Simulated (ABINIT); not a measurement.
# Quasiparticle gap of MgTe (Fm-3m) in ABINIT

Aim: the G0W0 gap of MgTe (Fm-3m) on LDA, step by step.

Main program and level: ABINIT 10.8.3; LDA and many-body steps on it, plane waves.

### 1. The starting structure

Symmetry: Fm-3m, No. 225, cubic system. Conventional cell: a = 5.945 Å, b = 5.945 Å, c = 5.945 Å, α = 90.00°, β = 90.00°, γ = 90.00°. Nearest to Mg lie 6 Te at 2.97 Å. Nearest to Te lie 6 Mg at 2.97 Å. Farther neighbours and most contacts between anions are not listed.

As a file:

```cif
data_structure
_symmetry_space_group_name_H-M 'P 1'
_symmetry_Int_Tables_number 1
_cell_length_a 4.2036
_cell_length_b 4.2036
_cell_length_c 4.2036
_cell_angle_alpha 60.000
_cell_angle_beta 60.000
_cell_angle_gamma 60.000
_cell_volume 52.52
loop_
_atom_site_label
_atom_site_type_symbol
_atom_site_fract_x
_atom_site_fract_y
_atom_site_fract_z
_atom_site_occupancy
Mg1 Mg 0.00000 0.00000 0.00000 1
Te2 Te 0.50000 0.50000 0.50000 1
```

The cell and positions are those that the Materials Project relaxed with its own functionals (PBE, PBE+U or r2SCAN), kept fixed. This is not the form that MgTe usually takes at ambient conditions. Spin-orbit coupling is left out unless a step names it.

### 2. Ground state

This step: ABINIT 10.8.3; DFT, LDA, plane waves, norm-conserving pseudopotentials.

The ground-state density comes first.

Contents of run.abi:

```
acell 3*1.0 Angstrom
rprim 
  -0.000000000000 2.972395220000 2.972395220000
  2.972395220000 0.000000000000 2.972395220000
  2.972395220000 2.972395220000 0.000000000000
ntypat 2
znucl 12 52
natom 2
typat 1 2
xred 
  0.000000000000 0.000000000000 0.000000000000
  0.500000000000 0.500000000000 0.500000000000
pp_dirpath "pseudos"
pseudos "Mg.upf, Te.upf"
ecut 39
ngkpt 6 6 6
nshiftk 1
shiftk 0 0 0
kptopt 1
chksymbreak 0
nband 22
occopt 1
tolvrs 1e-10
nstep 60
prtwf 0
optforces 0
optstress 0
indata_prefix "in"
outdata_prefix "out"
tmpdata_prefix "tmp"
```

Command:

```console
OMP_NUM_THREADS=1 mpirun -n 8 abinit run.abi > log
```

Numbers of over 12 decimals in the logs are rounded to 6 here.

The program printed:

```text
.Version 10.8.3 of ABINIT. v10.8.2 released Aug 2026.

 Symmetries : space group Fm -3 m (#225); Bravais cF (face-center cubic)
================================================================================
 Values of the parameters that define the memory need of the present run
     intxc =       0    ionmov =       0      iscf =       7    lmnmax =       6
     lnmax =       6     mgfft =      48  mpssoang =       3    mqgrid =    3001
     natom =       2  nloc_mem =       1    nspden =       1   nspinor =       1
    nsppol =       1      nsym =      48    n1xccc =    2501    ntypat =       2
    occopt =       1   xclevel =       1
-    mband =          22        mffmem =           1         mkmem =           2
       mpw =        4152          nfft =      110592          nkpt =          16
================================================================================
  Rough estimation (10% accuracy) of disk space for files :
================================================================================

--------------------------------------------------------------------------------
------------- Echo of variables that govern the present computation ------------
--------------------------------------------------------------------------------
 -outvars: echo values of preprocessed input variables --------
            acell      1.8897261259E+00  1.8897261259E+00  1.8897261259E+00 Bohr

      chksymbreak           0
             ecut      3.90000000E+01 Hartree
-          fftalg         312

              ixc       -1012
              kpt      0.00000000E+00  0.00000000E+00  0.00000000E+00
                       1.66666667E-01  0.00000000E+00  0.00000000E+00
                       3.33333333E-01  0.00000000E+00  0.00000000E+00
                       5.00000000E-01  0.00000000E+00  0.00000000E+00
                       1.66666667E-01  1.66666667E-01  0.00000000E+00
                       3.33333333E-01  1.66666667E-01  0.00000000E+00
                       5.00000000E-01  1.66666667E-01  0.00000000E+00
                      -3.33333333E-01  1.66666667E-01  0.00000000E+00
                      -1.66666667E-01  1.66666667E-01  0.00000000E+00
   [... 5 further rows ...]
                      -3.33333333E-01  3.33333333E-01  1.66666667E-01
                      -3.33333333E-01  5.00000000E-01  1.66666667E-01
         kptrlatt        6    0    0      0    6    0      0    0    6
          kptrlen      4.76619350E+01
P           mkmem           2
            natom           2
            nband          22
            ngfft          48      48      48
             nkpt          16
            nstep          60
             nsym          48
           ntypat           2
              occ      2.000000  2.000000  2.000000  2.000000  2.000000  2.000000
                       2.000000  2.000000  2.000000  2.000000  2.000000  2.000000
                       2.000000  2.000000  2.000000  2.000000  2.000000  0.000000
                       0.000000  0.000000  0.000000  0.000000
        optforces           0
        optstress           0
            prtwf           0
            rprim     -0.0000000000E+00  2.9723952200E+00  2.9723952200E+00
[...]
spgroup         225

           tolvrs      1.00000000E-10

             xred      0.0000000000E+00  0.0000000000E+00  0.0000000000E+00
[...]
znucl       12.00000   52.00000

================================================================================

 chkinp: Checking input parameters for consistency.

================================================================================
== DATASET  1 ==================================================================
-   mpi_nproc: 8, omp_nthreads: 1 (-1 if OMP is not activated)

--- !DatasetInfo
iteration_state: {dtset: 1, }
dimensions: {natom: 2, nkpt: 16, mband: 22, nsppol: 1, nspinor: 1, nspden: 1, mpw: 4152, }
cutoff_energies: {ecut:  39.0, pawecutdg:  -1.0, }
electrons: {nelect:   3.40000000E+01, charge:   0.00000000E+00, occopt:   1.00000000E+00, tsmear:   1.00000000E-02, }

 Real(R)+Recip(G) space primitive vectors, cartesian coordinates (Bohr,Bohr^-1):
 R(1)=  0.0000000  5.6170129  5.6170129  G(1)= -0.0890153  0.0890153  0.0890153
 R(2)=  5.6170129  0.0000000  5.6170129  G(2)=  0.0890153 -0.0890153  0.0890153
 R(3)=  5.6170129  5.6170129  0.0000000  G(3)=  0.0890153  0.0890153 -0.0890153
 Unit cell volume ucvol=  3.5444288E+02 bohr^3
 Angles (23,13,12)=  6.00000000E+01  6.00000000E+01  6.00000000E+01 degrees

 getcut: wavevector=  0.0000  0.0000  0.0000  ngfft=  48  48  48
         ecut(hartree)=     39.000   => boxcut(ratio)=   2.14943

--- Pseudopotential description ------------------------------------------------
- Mg Generated using ONCVPSP code by D. R. Hamann
- 12.00000  10.00000  180309                  znucl, zion, pspdat
12 -1012 1 -1 1510                            pspcod,pspxc,lmax,lloc,mmax
     nproj     2     2     0
  pspatm : epsatm=    9.23542517
         --- l  ekb(1:nproj) -->
[...]
pspatm: atomic psp has been read  and splines computed

- Te Generated using ONCVPSP code by D. R. Hamann
- 52.00000  24.00000  180309                  znucl, zion, pspdat
12 -1012 2 -1 1278                            pspcod,pspxc,lmax,lloc,mmax
     nproj     2     2     2
  pspatm : epsatm=   29.40961451
         --- l  ekb(1:nproj) -->
[...]
2   -3.464597   -1.010459
 pspatm: atomic psp has been read  and splines computed

   1.31393135E+03                                ecore*ucvol(ha*bohr**3)
--------------------------------------------------------------------------------

_setup2: Arith. and geom. avg. npw (full set) are    4120.144    4120.125

================================================================================

--- !BeginCycle
iteration_state: {dtset: 1, }
solver: {iscf: 7, nstep: 60, nline: 4, wfoptalg: 0, }
tolerances: {tolvrs: 1.00E-10, }

     iter   Etot(hartree)      deltaE(h)  residm     vres2
 ETOT  1  -340.10017273639    -3.401E+02 6.089E-01 9.909E+01
 ETOT  2  -340.29233192113    -1.922E-01 5.504E-03 1.113E+01
 ETOT  3  -340.29456292136    -2.231E-03 5.418E-04 1.210E+00
 ETOT  4  -340.29471305073    -1.501E-04 9.998E-05 1.724E-02
 ETOT  5  -340.29471456867    -1.518E-06 1.145E-04 5.405E-03
 ETOT  6  -340.29471564185    -1.073E-06 3.288E-05 6.785E-05
 ETOT  7  -340.29471565121    -9.363E-09 2.285E-05 1.318E-05
 ETOT  8  -340.29471565484    -3.625E-09 1.901E-05 2.856E-07
 ETOT  9  -340.29471565494    -1.069E-10 8.970E-06 8.091E-10
 ETOT 10  -340.29471565492     2.012E-11 1.247E-05 6.895E-13

 At SCF step   10       vres2   =  6.89E-13 < tolvrs=  1.00E-10 =>converged.

--- !ResultsGS
iteration_state: {dtset: 1, }
comment   : Summary of ground state results
lattice_vectors:
- [ -0.0000000,   5.6170129,   5.6170129, ]
- [  5.6170129,   0.0000000,   5.6170129, ]
- [  5.6170129,   5.6170129,   0.0000000, ]
lattice_lengths: [   7.94366,    7.94366,    7.94366, ]
lattice_angles: [ 60.000,  60.000,  60.000, ] # degrees, (23, 13, 12)
lattice_volume:   3.5444288E+02
convergence: {deltae:  2.012E-11, res2:  6.895E-13, residm:  1.247E-05, diffor:  0.000E+00, }
etotal    :  -3.40294716E+02
entropy   :   0.00000000E+00
fermie    :   1.99322372E-01
cartesian_stress_tensor: null
pressure_GPa: null
xred      :
- [  0.0000E+00,   0.0000E+00,   0.0000E+00, Mg]
- [  5.0000E-01,   5.0000E-01,   5.0000E-01, Te]
cartesian_forces: null
force_length_stats: {min: null, max: null, mean: null, }

 Integrated electronic density in atomic spheres:
 ------------------------------------------------
 Atom  Sphere_radius  Integrated_density
    1        2.00000          8.24647721
    2        2.00000         20.00028012
================================================================================

 ----iterations are completed or convergence reached----

 Mean square residual over all n,k,spin=   36.559E-09; max=  12.466E-06
 reduced coordinates (array xred) for    2 atoms
       0.000000000000      0.000000000000      0.000000000000
       0.500000000000      0.500000000000      0.500000000000
 rms dE/dt=  0.0000E+00; max dE/dt=  0.0000E+00; dE/dt below (all hartree)
    1       0.000000000000      0.000000000000      0.000000000000
    2       0.000000000000      0.000000000000      0.000000000000

 cartesian coordinates (angstrom) at end:
    1      0.000000     0.000000     0.000000
    2      2.972395     2.972395     2.972395
 length scales=  1.889726125908  1.889726125908  1.889726125908 bohr
              =  1.000000000000  1.000000000000  1.000000000000 angstroms
 prteigrs : about to open file out_EIG
 Fermi (or HOMO) energy (hartree) =   0.19932   Average Vxc (hartree)=  -0.36387
 Eigenvalues (hartree) for nkpt=  16  k points:
 kpt#   1, nband= 22, wtk=  0.00463, kpt=  0.0000  0.0000  0.0000 (reduced coord)
  -5.60446   -3.77398   -3.77398   -3.77398   -2.57262   -1.37475   -1.37475   -1.37475
  -1.10918   -1.10918   -1.10872   -1.10872   -1.10872   -0.22279    0.19932    0.19932
   0.19932    0.27283    0.42255    0.42255    0.42255    0.50444
 prteigrs : prtvol=0 or 1, do not print more k-points.

--- !EnergyTerms
iteration_state     : {dtset: 1, }
comment             : Components of total free energy in Hartree
kinetic             :  1.28177270705748E+02
hartree             :  1.19803610218602E+02
xc                  : -4.43254895368545E+01
Ewald energy        : -1.61226198376923E+02
psp_core            :  3.70703267642045E+00
local_psp           : -3.52513428852049E+02
non_local_psp       : -3.39175124898662E+01
total_energy        : -3.40294715654922E+02
total_energy_eV     : -9.25989094515236E+03
band_energy         : -5.79962209525825E+01

== END DATASET(S) ==============================================================
================================================================================

 -outvars: echo values of variables after computation  --------
           etotal     -3.4029471565E+02
            nband          22
             nkpt          16
          spgroup         225
 [... the other variables as echoed above ...]

 Calculation completed.
```

Run time: 8.8 s. Hardware: 8 MPI ranks of Arm Neoverse V1, shared host; peak memory 0.64 GiB; 67 s of CPU time.

This step gave:

```
total energy               : -9259.8909 eV
gap                        : 0.3557 eV
k of the valence top       : 0, 0, 0
k of the conduction bottom : 0.5, 0.5, 0
least direct gap           : 2.000 eV
```

The gap is indirect, with the least direct gap 1.64 eV higher.

[end of part 1 of 3]

[Paths, hosts, dates, memory and timing lines, banners, echoed tables and standing remarks are left out of the program output.]

[Logs are printed without paths, hosts, clocks, repeated set-up lines and the standing remarks that a program may print on its own settings, such as how far it seeks lower states.]

[Runs of the session that timed out or met a known fault of the program may be left out.]

[Hosts, paths, dates, database ids (printed as entryN), source tags and the programs' standing remarks are cut or masked in the printed files.]

[G0W0 gaps are taken among the corrected bands and points alone; a level outside them can change the order at an edge.]

[Where the unnamed code stands beside ABINIT at settings called matched, ABINIT's density can come from a denser mesh and the files from another edition; pairs whose starting gaps differed by over 0.03 eV were left out, so agreement reads better than it is.]
